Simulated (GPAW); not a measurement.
## A GW run on PbS (R3m) in GPAW, with inputs changed

Aim: change inputs of a GW run on PbS (R3m) and see what moves.

Calculated with GPAW 26.7.0; LDA and many-body steps on it, plane waves.

## 1. The starting structure

Symmetry: R3m, No. 160, trigonal system. Conventional cell: a = 4.225 Å, b = 4.225 Å, c = 10.356 Å, α = 90.00°, β = 90.00°, γ = 120.00°. Nearest to Pb lie 6 S at 2.96 to 3.02 Å. S has 6 Pb at 2.96 to 3.02 Å nearest. Farther neighbours and most contacts between anions are not listed.

Structure file:

```xyz
2
Lattice="2.1127 1.2197 3.4519 -2.1127 1.2197 3.4519 0.0000 -2.4395 3.4519" Properties=species:S:1:pos:R:3 pbc="T T T"
Pb    0.0000    0.0000   10.1545
S     0.0000    0.0000    4.9193
```

The cell and positions are those that the Materials Project relaxed with its own functionals (PBE, PBE+U or r2SCAN), kept fixed. This is not the form that PbS usually takes at ambient conditions. Spin-orbit coupling is left out unless a step names it.

## 2. Base

This step: GPAW 26.7.0; G0W0 on LDA, plane waves, PAW.

Now the one-shot GW correction: screening in the RPA, then the self-energy of the levels asked for.

The input, run.py:

```python
import json
import numpy as np
from gpaw.mpi import world
from gpaw.response.g0w0 import G0W0

gw = G0W0('full.gpw',
    filename='gw',
    kpts=[0, 6],
    bands=(8, 12),
    ecut=39,
    nbands=29,
    integrate_gamma='WS',
    ppa=True)
gw.calculate()
res = {mode: {k: v for k, v in r.items() if k != 'sigma_eskwn'}
       for mode, r in gw.all_results.items()}

if world.rank == 0:
    with open('result.json', 'w') as f:
        json.dump(res, f, default=lambda x: x.tolist())
```

Command:

```console
mpirun -n 4 gpaw python run.py
```

Numbers of over 12 decimals in the logs are rounded to 6 here.

The program printed:

```text
Using integrator: PointIntegrator
FrequencyGridDescriptor(from 0.000+0.000j to 0.000+27.211j eV, 2 points)
Nonperiodic BCs:  [False False False]
Using integrator: PointIntegrator
FrequencyGridDescriptor(from 0.000+0.000j to 0.000+27.211j eV, 2 points)
Nonperiodic BCs:  [False False False]
  ___  _ _ _
 |   || | | |
 | | || | | |
 |__ ||_____|
 |___|

BZ k-points: Symmetries present (total): 6

  [... matrices ...]
64 k-points: 4 x 4 x 4 Monkhorst-Pack grid + [1/8,1/8,1/8]
13 k-points in the irreducible part of the Brillouin zone
       k-points in crystal coordinates                weights
   0:     0.00000000    0.00000000    0.00000000          1/64
   1:     0.25000000    0.00000000   -0.25000000          6/64
   2:     0.25000000    0.00000000    0.00000000          6/64
   3:     0.25000000    0.25000000   -0.25000000          6/64
   4:     0.25000000    0.25000000    0.00000000          6/64
   5:     0.25000000    0.25000000    0.25000000          2/64
   6:     0.50000000    0.00000000    0.00000000          3/64
   7:     0.50000000    0.25000000   -0.25000000          6/64
   8:     0.50000000    0.25000000    0.00000000         12/64
   9:     0.50000000    0.25000000    0.25000000          6/64
          ...
  12:     0.50000000    0.50000000    0.50000000          1/64

Distributing spins, k-points and bands (1 x 2 x 4) over 4 processes
Number of blocks: 1

Quasi particle states:
k-points (IBZ indices): [0, 6]
Band range: (8, 12)
  [... matrices ...]
Computational parameters:
Plane wave cut-off: 39 eV
Number of bands: 29
Coulomb cutoff: None
Broadening: 0.1 eV

fxc modes: GW
Kernel: RPA
Using Godby-Needs plasmon-pole approximation:
  Fitting energy: i*E0, E0 = 1.000 Hartree
Summing all q:

Calculating screened Coulomb potential
No Coulomb truncation
FrequencyGridDescriptor(from 0.000+0.000j to 0.000+27.211j eV, 2 points)
Removing empty qpoint cache files...

Calculating chi0 body with:
    Ground state adapter containing:
    Number of spins: 1
    Number of kpoints: 64
    Number of irreducible kpoints: 13
    Number of completely occupied states: 10
    Number of partially occupied states: 10
    Occupied states memory: 1.413116 M / cpu

    Linear response parametrization:
    q_c: [0.0, 0.0, 0.0]
    Number of frequency points: 2
    Planewave cutoff: 39.0
    Number of bands: 29
    Number of planewaves: 27
    Broadening (eta): 1e-06
    comm.size: 4
    kncomm.size: 4
    blockcomm.size: 1

    Memory estimate of potentially large arrays:
        chi0_wGG: 0.022247 M / cpu
Integrating chi0 body.

Symmetries of q_c:
    Direct symmetries (Uq -> q): 6
    Indirect symmetries (TUq -> q): 6
In total 12 allowed symmetries.

  [... matrices ...]
13 groups of equivalent kpoints. 79.6875% reduction.

Integral kind: response function
Integrating chi0 head and wings.

Symmetries of q_c:
    Direct symmetries (Uq -> q): 6
    Indirect symmetries (TUq -> q): 6
In total 12 allowed symmetries.

  [... matrices ...]
13 groups of equivalent kpoints. 79.6875% reduction.

Integral kind: response function wings

Calculating chi0 body with:
    Ground state adapter containing:
    Number of spins: 1
    Number of kpoints: 64
    Number of irreducible kpoints: 13
    Number of completely occupied states: 10
    Number of partially occupied states: 10
    Occupied states memory: 1.413116 M / cpu

[... the further q-points ...]

Results:
f:      Occupation numbers
eps:     KS-eigenvalues [eV]
vxc:     KS vxc [eV]
exx:     Exact exchange [eV]
sigma:   Self-energies [eV]
dsigma:  Self-energy derivatives
Z:       Renormalization factors
qp:      QP-energies [eV]

k-point 0 (0): (0.000, 0.000, 0.000)                GW
band       f     eps     vxc     exx   sigma  dsigma       Z      qp
                                                                   GW
   8   1.000   3.565 -14.608 -17.271   3.173  -0.324   0.755   3.949
   9   1.000   3.569 -14.601 -17.259   3.170  -0.324   0.755   3.956
  10   0.000  10.556 -14.145  -8.660  -3.741  -0.279   0.782  11.920
  11   0.000  10.581 -14.181  -8.678  -3.753  -0.283   0.780  11.946

k-point 1 (6): (0.500, 0.000, 0.000)                GW
band       f     eps     vxc     exx   sigma  dsigma       Z      qp
                                                                   GW
   8   1.000   3.953 -15.222 -17.704   2.962  -0.318   0.759   4.318
   9   1.000   5.594 -16.451 -17.206   1.814  -0.277   0.783   6.424
  10   0.000   5.881 -11.787  -8.198  -2.662  -0.242   0.805   6.627
  11   0.000   7.481 -12.421  -8.333  -2.777  -0.240   0.807   8.538
```

The job ended after 12 s (4 MPI ranks of Arm Neoverse V1, shared host; peak memory 1.3 GiB).

Numbers from this step:

```
G0W0 gap on the points computed              : 0.2034 eV
least direct G0W0 gap on the computed points : 0.2034 eV
Z at the valence top                         : 0.7832
Z at the conduction bottom                   : 0.8049
starting gap on the mesh                     : 0.2868 eV
k of the valence top                         : 0.5, 0, 0
k of the conduction bottom                   : 0.5, 0, 0
```

The gap on the mesh goes from 0.29 eV to 0.20 eV, a correction of −0.08 eV.

## 3. Treatment of q = 0

Edit run.py of step 2 so:

```diff
@@ -9,5 +9,5 @@
     bands=(8, 12),
-    ecut=39,
-    nbands=29,
-    integrate_gamma='WS',
+    ecut=52,
+    nbands=45,
+    integrate_gamma='1BZ',
     ppa=True)
```

Command:

```console
mpirun -n 4 gpaw python run.py
```

The program printed:

```text
Using integrator: PointIntegrator
FrequencyGridDescriptor(from 0.000+0.000j to 0.000+27.211j eV, 2 points)
Nonperiodic BCs:  [False False False]
Using integrator: PointIntegrator
FrequencyGridDescriptor(from 0.000+0.000j to 0.000+27.211j eV, 2 points)
Nonperiodic BCs:  [False False False]
  ___  _ _ _
 |   || | | |
 | | || | | |
 |__ ||_____|
 |___|

BZ k-points: Symmetries present (total): 6

  [... matrices ...]
64 k-points: 4 x 4 x 4 Monkhorst-Pack grid + [1/8,1/8,1/8]
13 k-points in the irreducible part of the Brillouin zone
       k-points in crystal coordinates                weights
   0:     0.00000000    0.00000000    0.00000000          1/64
   1:     0.25000000    0.00000000   -0.25000000          6/64
   2:     0.25000000    0.00000000    0.00000000          6/64
[...]
9:     0.50000000    0.25000000    0.25000000          6/64
          ...
  12:     0.50000000    0.50000000    0.50000000          1/64

Distributing spins, k-points and bands (1 x 2 x 4) over 4 processes
Number of blocks: 1

Quasi particle states:
k-points (IBZ indices): [0, 6]
Band range: (8, 12)
  [... matrices ...]
Computational parameters:
Plane wave cut-off: 52 eV
Number of bands: 45
Coulomb cutoff: None
Broadening: 0.1 eV

fxc modes: GW
Kernel: RPA
Using Godby-Needs plasmon-pole approximation:
  Fitting energy: i*E0, E0 = 1.000 Hartree
Summing all q:

Calculating screened Coulomb potential
No Coulomb truncation
FrequencyGridDescriptor(from 0.000+0.000j to 0.000+27.211j eV, 2 points)
Removing empty qpoint cache files...

Calculating chi0 body with:
    Ground state adapter containing:
    Number of spins: 1
    Number of kpoints: 64
    Number of irreducible kpoints: 13
    Number of completely occupied states: 10
    Number of partially occupied states: 10
[...]
q_c: [0.0, 0.0, 0.0]
    Number of frequency points: 2
    Planewave cutoff: 52.0
    Number of bands: 45
    Number of planewaves: 59
    Broadening (eta): 1e-06
    comm.size: 4
    kncomm.size: 4
    blockcomm.size: 1

    Memory estimate of potentially large arrays:
        chi0_wGG: 0.106232 M / cpu
Integrating chi0 body.

Symmetries of q_c:
    Direct symmetries (Uq -> q): 6
    Indirect symmetries (TUq -> q): 6
In total 12 allowed symmetries.

  [... matrices ...]
13 groups of equivalent kpoints. 79.6875% reduction.

Integral kind: response function
Integrating chi0 head and wings.

Symmetries of q_c:
    Direct symmetries (Uq -> q): 6
    Indirect symmetries (TUq -> q): 6
In total 12 allowed symmetries.

  [... matrices ...]
13 groups of equivalent kpoints. 79.6875% reduction.

Integral kind: response function wings

Calculating chi0 body with:
    Ground state adapter containing:
    Number of spins: 1
    Number of kpoints: 64
    Number of irreducible kpoints: 13
    Number of completely occupied states: 10
    Number of partially occupied states: 10
    Occupied states memory: 1.413116 M / cpu

[... the further q-points ...]

Results:
f:      Occupation numbers
eps:     KS-eigenvalues [eV]
vxc:     KS vxc [eV]
exx:     Exact exchange [eV]
sigma:   Self-energies [eV]
dsigma:  Self-energy derivatives
Z:       Renormalization factors
qp:      QP-energies [eV]

k-point 0 (0): (0.000, 0.000, 0.000)                GW
band       f     eps     vxc     exx   sigma  dsigma       Z      qp
                                                                   GW
   8   1.000   3.565 -14.608 -17.271   2.840  -0.319   0.758   3.699
   9   1.000   3.569 -14.601 -17.259   2.836  -0.320   0.758   3.704
  10   0.000  10.556 -14.145  -8.660  -4.122  -0.274   0.785  11.626
[...]
k-point 1 (6): (0.500, 0.000, 0.000)                GW
band       f     eps     vxc     exx   sigma  dsigma       Z      qp
                                                                   GW
[...]
10   0.000   5.881 -11.787  -8.198  -2.935  -0.244   0.804   6.407
  11   0.000   7.481 -12.421  -8.333  -3.132  -0.243   0.805   8.250
```

The job ended after 4.7 min (4 MPI ranks; peak memory 1.3 GiB; 19 min of CPU time).

Numbers from this step:

```
G0W0 gap on the points computed              : 0.2481 eV
least direct G0W0 gap on the computed points : 0.2481 eV
Z at the valence top                         : 0.7822
Z at the conduction bottom                   : 0.8036
starting gap on the mesh                     : 0.2868 eV
k of the valence top                         : 0.5, 0, 0
k of the conduction bottom                   : 0.5, 0, 0
```

Against G0W0 in GPAW (4×4×4 mesh, 29 bands, screening to 39 eV, Godby-Needs plasmon pole), the gap moves by +0.045 eV.

## 4. More bands than the file holds

Edit run.py of step 3 so:

```diff
@@ -10,4 +10,4 @@
     ecut=52,
-    nbands=45,
-    integrate_gamma='1BZ',
+    nbands=567,
+    integrate_gamma='WS',
     ppa=True)
```

Command:

```console
mpirun -n 4 gpaw python run.py
```

The program printed:

```text
Using integrator: PointIntegrator
FrequencyGridDescriptor(from 0.000+0.000j to 0.000+27.211j eV, 2 points)
Nonperiodic BCs:  [False False False]
Using integrator: PointIntegrator
FrequencyGridDescriptor(from 0.000+0.000j to 0.000+27.211j eV, 2 points)
Nonperiodic BCs:  [False False False]
  ___  _ _ _
 |   || | | |
 | | || | | |
 |__ ||_____|
 |___|

BZ k-points: Symmetries present (total): 6

  [... matrices ...]
64 k-points: 4 x 4 x 4 Monkhorst-Pack grid + [1/8,1/8,1/8]
13 k-points in the irreducible part of the Brillouin zone
       k-points in crystal coordinates                weights
   0:     0.00000000    0.00000000    0.00000000          1/64
   1:     0.25000000    0.00000000   -0.25000000          6/64
   2:     0.25000000    0.00000000    0.00000000          6/64
[...]
9:     0.50000000    0.25000000    0.25000000          6/64
          ...
  12:     0.50000000    0.50000000    0.50000000          1/64

Distributing spins, k-points and bands (1 x 2 x 4) over 4 processes
Number of blocks: 1

Quasi particle states:
k-points (IBZ indices): [0, 6]
Band range: (8, 12)
  [... matrices ...]
Computational parameters:
Plane wave cut-off: 52 eV
Number of bands: 567
Coulomb cutoff: None
Broadening: 0.1 eV

fxc modes: GW
Kernel: RPA
Using Godby-Needs plasmon-pole approximation:
  Fitting energy: i*E0, E0 = 1.000 Hartree
Summing all q:

Calculating screened Coulomb potential
No Coulomb truncation
FrequencyGridDescriptor(from 0.000+0.000j to 0.000+27.211j eV, 2 points)
Removing empty qpoint cache files...

Calculating chi0 body with:
    Ground state adapter containing:
    Number of spins: 1
    Number of kpoints: 64
    Number of irreducible kpoints: 13
    Number of completely occupied states: 10
    Number of partially occupied states: 10
    Occupied states memory: 1.413116 M / cpu

    Linear response parametrization:
    q_c: [0.0, 0.0, 0.0]
    Number of frequency points: 2
    Planewave cutoff: 52.0
    Number of bands: 567
    Number of planewaves: 59
    Broadening (eta): 1e-06
    comm.size: 4
    kncomm.size: 4
    blockcomm.size: 1

    Memory estimate of potentially large arrays:
        chi0_wGG: 0.106232 M / cpu
Integrating chi0 body.

Symmetries of q_c:
    Direct symmetries (Uq -> q): 6
    Indirect symmetries (TUq -> q): 6
In total 12 allowed symmetries.

  [... matrices ...]
13 groups of equivalent kpoints. 79.6875% reduction.

Integral kind: response function

--- the script ended with ---
AssertionError: Increase GS-nbands or decrease chi0-nbands!
```

Elapsed: 13 s, on 4 MPI ranks; peak memory 1 GiB.

The run stopped with an error after 13 s.

The program's words: AssertionError: Increase GS-nbands or decrease chi0-nbands!

The fault put into this input: more bands than the file holds.

## 5. The runs together

Times are wall times on 4 MPI ranks of Arm Neoverse V1, shared host, good to a factor of about two.

```
               run   mesh  bands  screening cutoff (eV)  DFT gap (eV)  gap on the mesh (eV)  direct (eV)     time
              base  4×4×4     29                     39         0.287                 0.203        0.203     12 s
treatment of q = 0  4×4×4     45                     52         0.287                 0.248        0.248  4.7 min
```

## 6. Results

* base: 0.203 eV
* treatment of q = 0: 0.248 eV
* known limits: not at the basis limit; model gap, bands may invert with spin-orbit coupling; no spin-orbit coupling; coarse k mesh

**Reading.** Treatment of q = 0: +0.045 eV against base (keys changed: ecut_chi, nbands and integrate_gamma; the shift is their joint effect). Bands and cutoff are finite, so the gap is not at the basis limit. The miss can reach some tenths of an eV and take either sign; the mesh is an error of its own. These stock PAW sets were not made for GW. In the G0W0 runs levels were corrected at 2 k points alone, so a gap called «on the mesh» is the least over those, and an edge elsewhere would be missed. The 4×4×4 mesh is coarse for this cell, which bears on the long-range parts of exchange and screening. Where an edge is built on 6p states of lead, bismuth or thallium, scalar-relativistic gaps usually stand too wide, by a few tenths to over one eV. With atoms this heavy and so narrow a gap, spin-orbit coupling can invert the bands. These scalar-relativistic gaps are then model values, not to be set against experiment, and a spin-orbit change taken from DFT can't simply be added.

[Paths, hosts, dates, memory and timing lines, banners, echoed tables and standing remarks are left out of the program output.]

[Logs are printed without paths, hosts, clocks, repeated set-up lines and the standing remarks that a program may print on its own settings, such as how far it seeks lower states.]

[Runs of the session that timed out or met a known fault of the program may be left out.]

[Hosts, paths, dates, database ids (printed as entryN), source tags and the programs' standing remarks are cut or masked in the printed files.]
